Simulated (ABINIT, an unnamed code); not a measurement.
# Al3BC (P6_3/mmc): bands and cutoff in G0W0 with ABINIT, part 2 of 2

What does each rung of G0W0 on Al3BC (P6_3/mmc) buy?

ABINIT 10.8.3; PBEsol and many-body steps on it, plane waves. Known limits of the many-body steps: not at the basis limit; coarse k mesh.

So far. Step 3 (Screening, 3×3×1 mesh, 40 bands, screening to 62.6 eV): Local fields lower ε∞ by 8 %. On a Γ-centred mesh this coarse the value itself is usually too large, while a short band sum pulls it down. Step 4 (40 bands, 62.6 eV): The gap on the mesh goes from 1.05 eV to 1.40 eV, a correction of +0.35 eV.

## (6) 95 bands, 114.3 eV

This step: G0W0 on PBEsol, plane waves, norm-conserving pseudopotentials.

Contents of run.abi:

```
acell 3*1.0 Angstrom
rprim 
  3.481176662135 0.000000000017 0.000000000000
  -1.740588331082 3.014787424462 0.000000000000
  0.000000000000 0.000000000000 11.468372060000
ntypat 3
znucl 13 5 6
natom 10
typat 1 1 1 1 1 1 2 2 3 3
xred 
  0.666666666667 0.333333333333 0.924244960000
  0.333333333333 0.666666666667 0.075755040000
  0.333333333333 0.666666666667 0.424244960000
  0.666666666667 0.333333333333 0.575755040000
  0.000000000000 0.000000000000 0.750000000000
  0.000000000000 0.000000000000 0.250000000000
  0.000000000000 0.000000000000 0.000000000000
  0.000000000000 0.000000000000 0.500000000000
  0.333333333333 0.666666666667 0.250000000000
  0.666666666667 0.333333333333 0.750000000000
pp_dirpath "pseudos"
pseudos "Al.upf, B.upf, C.upf"
ecut 37
ngkpt 3 3 1
nshiftk 1
shiftk 0 0 0
kptopt 1
chksymbreak 0
istwfk *1
occopt 1
irdwfk 1
optdriver 4
nband 95
gwcalctyp 0
ecutsigx 37
symsigma 1
nkptgw 2
kptgw 
  0.0000000000 0.0000000000 0.0000000000
  0.3333333333 0.0000000000 0.0000000000
bdgw 
  15 18
  15 18
ecuteps 4.2
irdscr 1
ppmodel 1
indata_prefix "in"
outdata_prefix "out"
tmpdata_prefix "tmp"
```

Launch:

```sh
$ OMP_NUM_THREADS=1 mpirun -n 4 abinit run.abi > log
```

Numbers of over 12 decimals in the logs are rounded to 6 here.

Log:

```text
.Version 10.8.3 of ABINIT. v10.8.2 released Aug 2026.

 Symmetries : space group P6_3/m m c (#194); Bravais hP (primitive hexag.)
[... echo of the input left out ...]
== DATASET  1 ==================================================================
-   mpi_nproc: 4, omp_nthreads: 1 (-1 if OMP is not activated)

--- !DatasetInfo
iteration_state: {dtset: 1, }
dimensions: {natom: 10, nkpt: 3, mband: 95, nsppol: 1, nspinor: 1, nspden: 1, mpw: 8811, }
cutoff_energies: {ecut:  37.0, pawecutdg:  -1.0, }
electrons: {nelect:   3.20000000E+01, charge:   0.00000000E+00, occopt:   1.00000000E+00, tsmear:   1.00000000E-02, }

 SIGMA: Calculation of the GW corrections

 Based on a program developped by R.W. Godby, V. Olevano, G. Onida, and L. Reining.
 Incorporated in ABINIT by V. Olevano, G.-M. Rignanese, and M. Torrent.
.Using double precision arithmetic ; gwpc =  8

[... cell and pseudopotentials left out ...]
--------------------------------------------------------------------------------

 ==== K-mesh for the wavefunctions ====
 Number of points in the irreducible wedge :     3
[... list of points left out ...]
 Together with 24 symmetry operations and time-reversal symmetry
 yields     9 points in the full Brillouin Zone.

 ==== Q-mesh for screening function ====
 Number of points in the irreducible wedge :     3
[... list of points left out ...]
 Together with 24 symmetry operations and time-reversal symmetry
 yields     9 points in the full Brillouin Zone.

 vcoul_init : cutoff-mode = AUXILIARY_FUNCTION
 q-points for optical limit:   1
     1)      0.000010    0.000020    0.000030
 setmesh: FFT mesh size selected  =    32x   32x  120
          total number of points  =       122880

 Number of electrons calculated from density =   32.0000; Expected =   32.0000
[...]
number of omega for Sigma on real axis              0
 max omega for Sigma on real axis  [eV]           0.00
 zcut for avoiding poles [eV]                     0.10

 EPSILON^-1 parameters (SCR file):
 dimension of the eps^-1 matrix on file            301
 dimension of the eps^-1 matrix used               301
 number of plane-waves for wavefunctions          8657
 number of bands                                    95
 number of q-points in IBZ                           3
 number of frequencies                               2
 number of real frequencies                          1
 number of imag frequencies                          1

 matrix elements of self-energy operator (all in [eV])

 Perturbative Calculation

--- !SelfEnergy_ee
iteration_state: {dtset: 1, }
kpoint     : [   0.000,    0.000,    0.000, ]
spin       : 1
KS_gap     :    1.610
QP_gap     :    2.023
Delta_QP_KS:    0.414
data: !SigmaeeData |
     Band     E0 <VxcDFT>   SigX SigC(E0)      Z dSigC/dE  Sig(E)    E-E0       E
       15   7.988 -12.145 -14.221   2.242   0.775  -0.290 -12.016   0.128   8.116
       16   7.988 -12.145 -14.221   2.242   0.775  -0.290 -12.016   0.128   8.116
       17   9.598 -11.093  -6.567  -3.837   0.786  -0.272 -10.551   0.542  10.139
[...]
--- !SelfEnergy_ee
iteration_state: {dtset: 1, }
kpoint     : [   0.333,    0.000,    0.000, ]
spin       : 1
KS_gap     :    2.266
QP_gap     :    2.701
Delta_QP_KS:    0.434
data: !SigmaeeData |
     Band     E0 <VxcDFT>   SigX SigC(E0)      Z dSigC/dE  Sig(E)    E-E0       E
[...]
17   9.042  -9.659  -5.304  -3.766   0.796  -0.256  -9.190   0.469   9.511
       18   9.511  -9.906  -5.623  -3.687   0.794  -0.259  -9.432   0.473   9.985

== END DATASET(S) ==============================================================
================================================================================

 -outvars: echo values of variables after computation  --------
           etotal      0.0000000000E+00
            nband          95
             nkpt           3
          spgroup         194
 [... the other variables as echoed above ...]

 Calculation completed.
```

This step gave:

```
G0W0 gap on the points computed              : 1.395 eV
starting gap on the mesh                     : 1.055 eV
k of the valence top                         : 0, 0, 0
k of the conduction bottom                   : 0.3333, 0, 0
Z at the valence top                         : 0.775
Z at the conduction bottom                   : 0.796
least direct G0W0 gap on the computed points : 2.023 eV
```

Against G0W0 in ABINIT (3×3×1 mesh, 40 bands, screening to 62.6 eV, Godby-Needs plasmon pole), the gap moves by −0.006 eV.

## (7) Screening, 3×3×1 mesh, 211 bands, screening to 176.9 eV

This step: RPA screening on PBEsol, plane waves, norm-conserving pseudopotentials.

run.abi, as its differences from that of step 6:

```diff
@@ -31,17 +31,8 @@
 irdwfk 1
-optdriver 4
-nband 95
-gwcalctyp 0
-ecutsigx 37
-symsigma 1
-nkptgw 2
-kptgw 
-  0.0000000000 0.0000000000 0.0000000000
-  0.3333333333 0.0000000000 0.0000000000
-bdgw 
-  15 18
-  15 18
-ecuteps 4.2
-irdscr 1
-ppmodel 1
+optdriver 3
+nband 211
+ecuteps 6.5
+inclvkb 2
+awtr 1
+symchi 1
 indata_prefix "in"
```

Log:

```text
.Version 10.8.3 of ABINIT. v10.8.2 released Aug 2026.

 Symmetries : space group P6_3/m m c (#194); Bravais hP (primitive hexag.)
[... echo of the input left out ...]
== DATASET  1 ==================================================================
-   mpi_nproc: 4, omp_nthreads: 1 (-1 if OMP is not activated)

--- !DatasetInfo
iteration_state: {dtset: 1, }
dimensions: {natom: 10, nkpt: 3, mband: 211, nsppol: 1, nspinor: 1, nspden: 1, mpw: 8811, }
cutoff_energies: {ecut:  37.0, pawecutdg:  -1.0, }
[...]
--------------------------------------------------------------------------------
[... chi0 elements left out ...]
 For q-point:  0.000010 0.000020 0.000030
  dielectric constant =  17.9123
  dielectric constant without local fields =  19.8104

  Average fulfillment of the sum rule on Im[epsilon] for q-point    1 :     88.27  [%]
[... wings left out ...]
  q-point number  2        q = ( 0.333333, 0.000000, 0.000000) [r.l.u.]
--------------------------------------------------------------------------------
[... chi0 elements left out ...]
  Average fulfillment of the sum rule on Im[epsilon] for q-point    2 :     87.10  [%]

 [... 1 further q-points ...]
```

Numbers from this step:

| Item | Value |
| --- | --- |
| ε∞ with local fields, on this mesh, along the program's q direction | 17.91 |
| the same without local fields | 19.81 |
| plasma frequency | 19.15 eV |
| plane waves in the screening matrix | 637 |

## (8) 211 bands, 176.9 eV

This step: G0W0 on PBEsol, plane waves, norm-conserving pseudopotentials.

run.abi, as its differences from that of step 7:

```diff
@@ -31,8 +31,17 @@
 irdwfk 1
-optdriver 3
+optdriver 4
 nband 211
+gwcalctyp 0
+ecutsigx 37
+symsigma 1
+nkptgw 2
+kptgw 
+  0.0000000000 0.0000000000 0.0000000000
+  0.3333333333 0.0000000000 0.0000000000
+bdgw 
+  15 18
+  15 18
 ecuteps 6.5
-inclvkb 2
-awtr 1
-symchi 1
+irdscr 1
+ppmodel 1
 indata_prefix "in"
```

Log:

```text
.Version 10.8.3 of ABINIT. v10.8.2 released Aug 2026.

 Symmetries : space group P6_3/m m c (#194); Bravais hP (primitive hexag.)
[... echo of the input left out ...]
== DATASET  1 ==================================================================
-   mpi_nproc: 4, omp_nthreads: 1 (-1 if OMP is not activated)

--- !DatasetInfo
iteration_state: {dtset: 1, }
dimensions: {natom: 10, nkpt: 3, mband: 211, nsppol: 1, nspinor: 1, nspden: 1, mpw: 8811, }
cutoff_energies: {ecut:  37.0, pawecutdg:  -1.0, }
[...]
Band     E0 <VxcDFT>   SigX SigC(E0)      Z dSigC/dE  Sig(E)    E-E0       E
[...]
17   9.042  -9.659  -5.304  -4.131   0.793  -0.261  -9.481   0.177   9.220
       18   9.511  -9.906  -5.623  -4.076   0.791  -0.265  -9.742   0.164   9.675

== END DATASET(S) ==============================================================
================================================================================

 -outvars: echo values of variables after computation  --------
           etotal      0.0000000000E+00
            nband         211
             nkpt           3
          spgroup         194
 [... the other variables as echoed above ...]

 Calculation completed.
```

Numbers from this step:

```yaml
g0w0_gap_on_the_points_computed: 1.491 eV
starting_gap_on_the_mesh: 1.055 eV
k_of_the_valence_top: 0, 0, 0
k_of_the_conduction_bottom: 0.3333, 0, 0
least_direct_g0w0_gap_on_the_computed_points: 2.108 eV
```

Against G0W0 in ABINIT (3×3×1 mesh, 95 bands, screening to 114.3 eV, Godby-Needs plasmon pole), the gap moves by +0.096 eV.

## (9) Side by side

```
                run   mesh  bands  screening cutoff (eV)  DFT gap (eV)  gap on the mesh (eV)  direct (eV)  ε∞ used
  40 bands, 62.6 eV  3×3×1     40                   62.6         1.055                 1.401        2.003    18.07
 95 bands, 114.3 eV  3×3×1     95                  114.3         1.055                 1.395        2.023    17.89
211 bands, 176.9 eV  3×3×1    211                  176.9         1.055                 1.491        2.108    17.91
```

## (10) Outcome

| Property | Result |
| --- | --- |
| 40 bands, 62.6 eV | 1.401 eV |
| 95 bands, 114.3 eV | 1.395 eV |
| 211 bands, 176.9 eV | 1.491 eV |
| known limits | not at the basis limit; coarse k mesh |

From the first rung to the last the gap moves by +0.09 eV. The gap turns back along the series, so no limit is drawn from it. In the G0W0 runs levels were corrected at 2 k points alone, so a gap called «on the mesh» is the least over those, and an edge elsewhere would be missed. A denser mesh or path gives a starting gap of 0.37 eV: the GW mesh misses a band edge, so its gaps are not the fundamental one. The 3×3×1 mesh is coarse for this cell, which bears on the long-range parts of exchange and screening.

[Paths, hosts, dates, memory and timing lines, banners, echoed tables and standing remarks are left out of the program output.]

[Logs are printed without paths, hosts, clocks, repeated set-up lines and the standing remarks that a program may print on its own settings, such as how far it seeks lower states.]

[Runs of the session that timed out or met a known fault of the program may be left out.]

[Hosts, paths, dates, database ids (printed as entryN), source tags and the programs' standing remarks are cut or masked in the printed files.]

[G0W0 gaps are taken among the corrected bands and points alone; a level outside them can change the order at an edge.]

[Where the unnamed code stands beside ABINIT at settings called matched, ABINIT's density can come from a denser mesh and the files from another edition; pairs whose starting gaps differed by over 0.03 eV were left out, so agreement reads better than it is.]
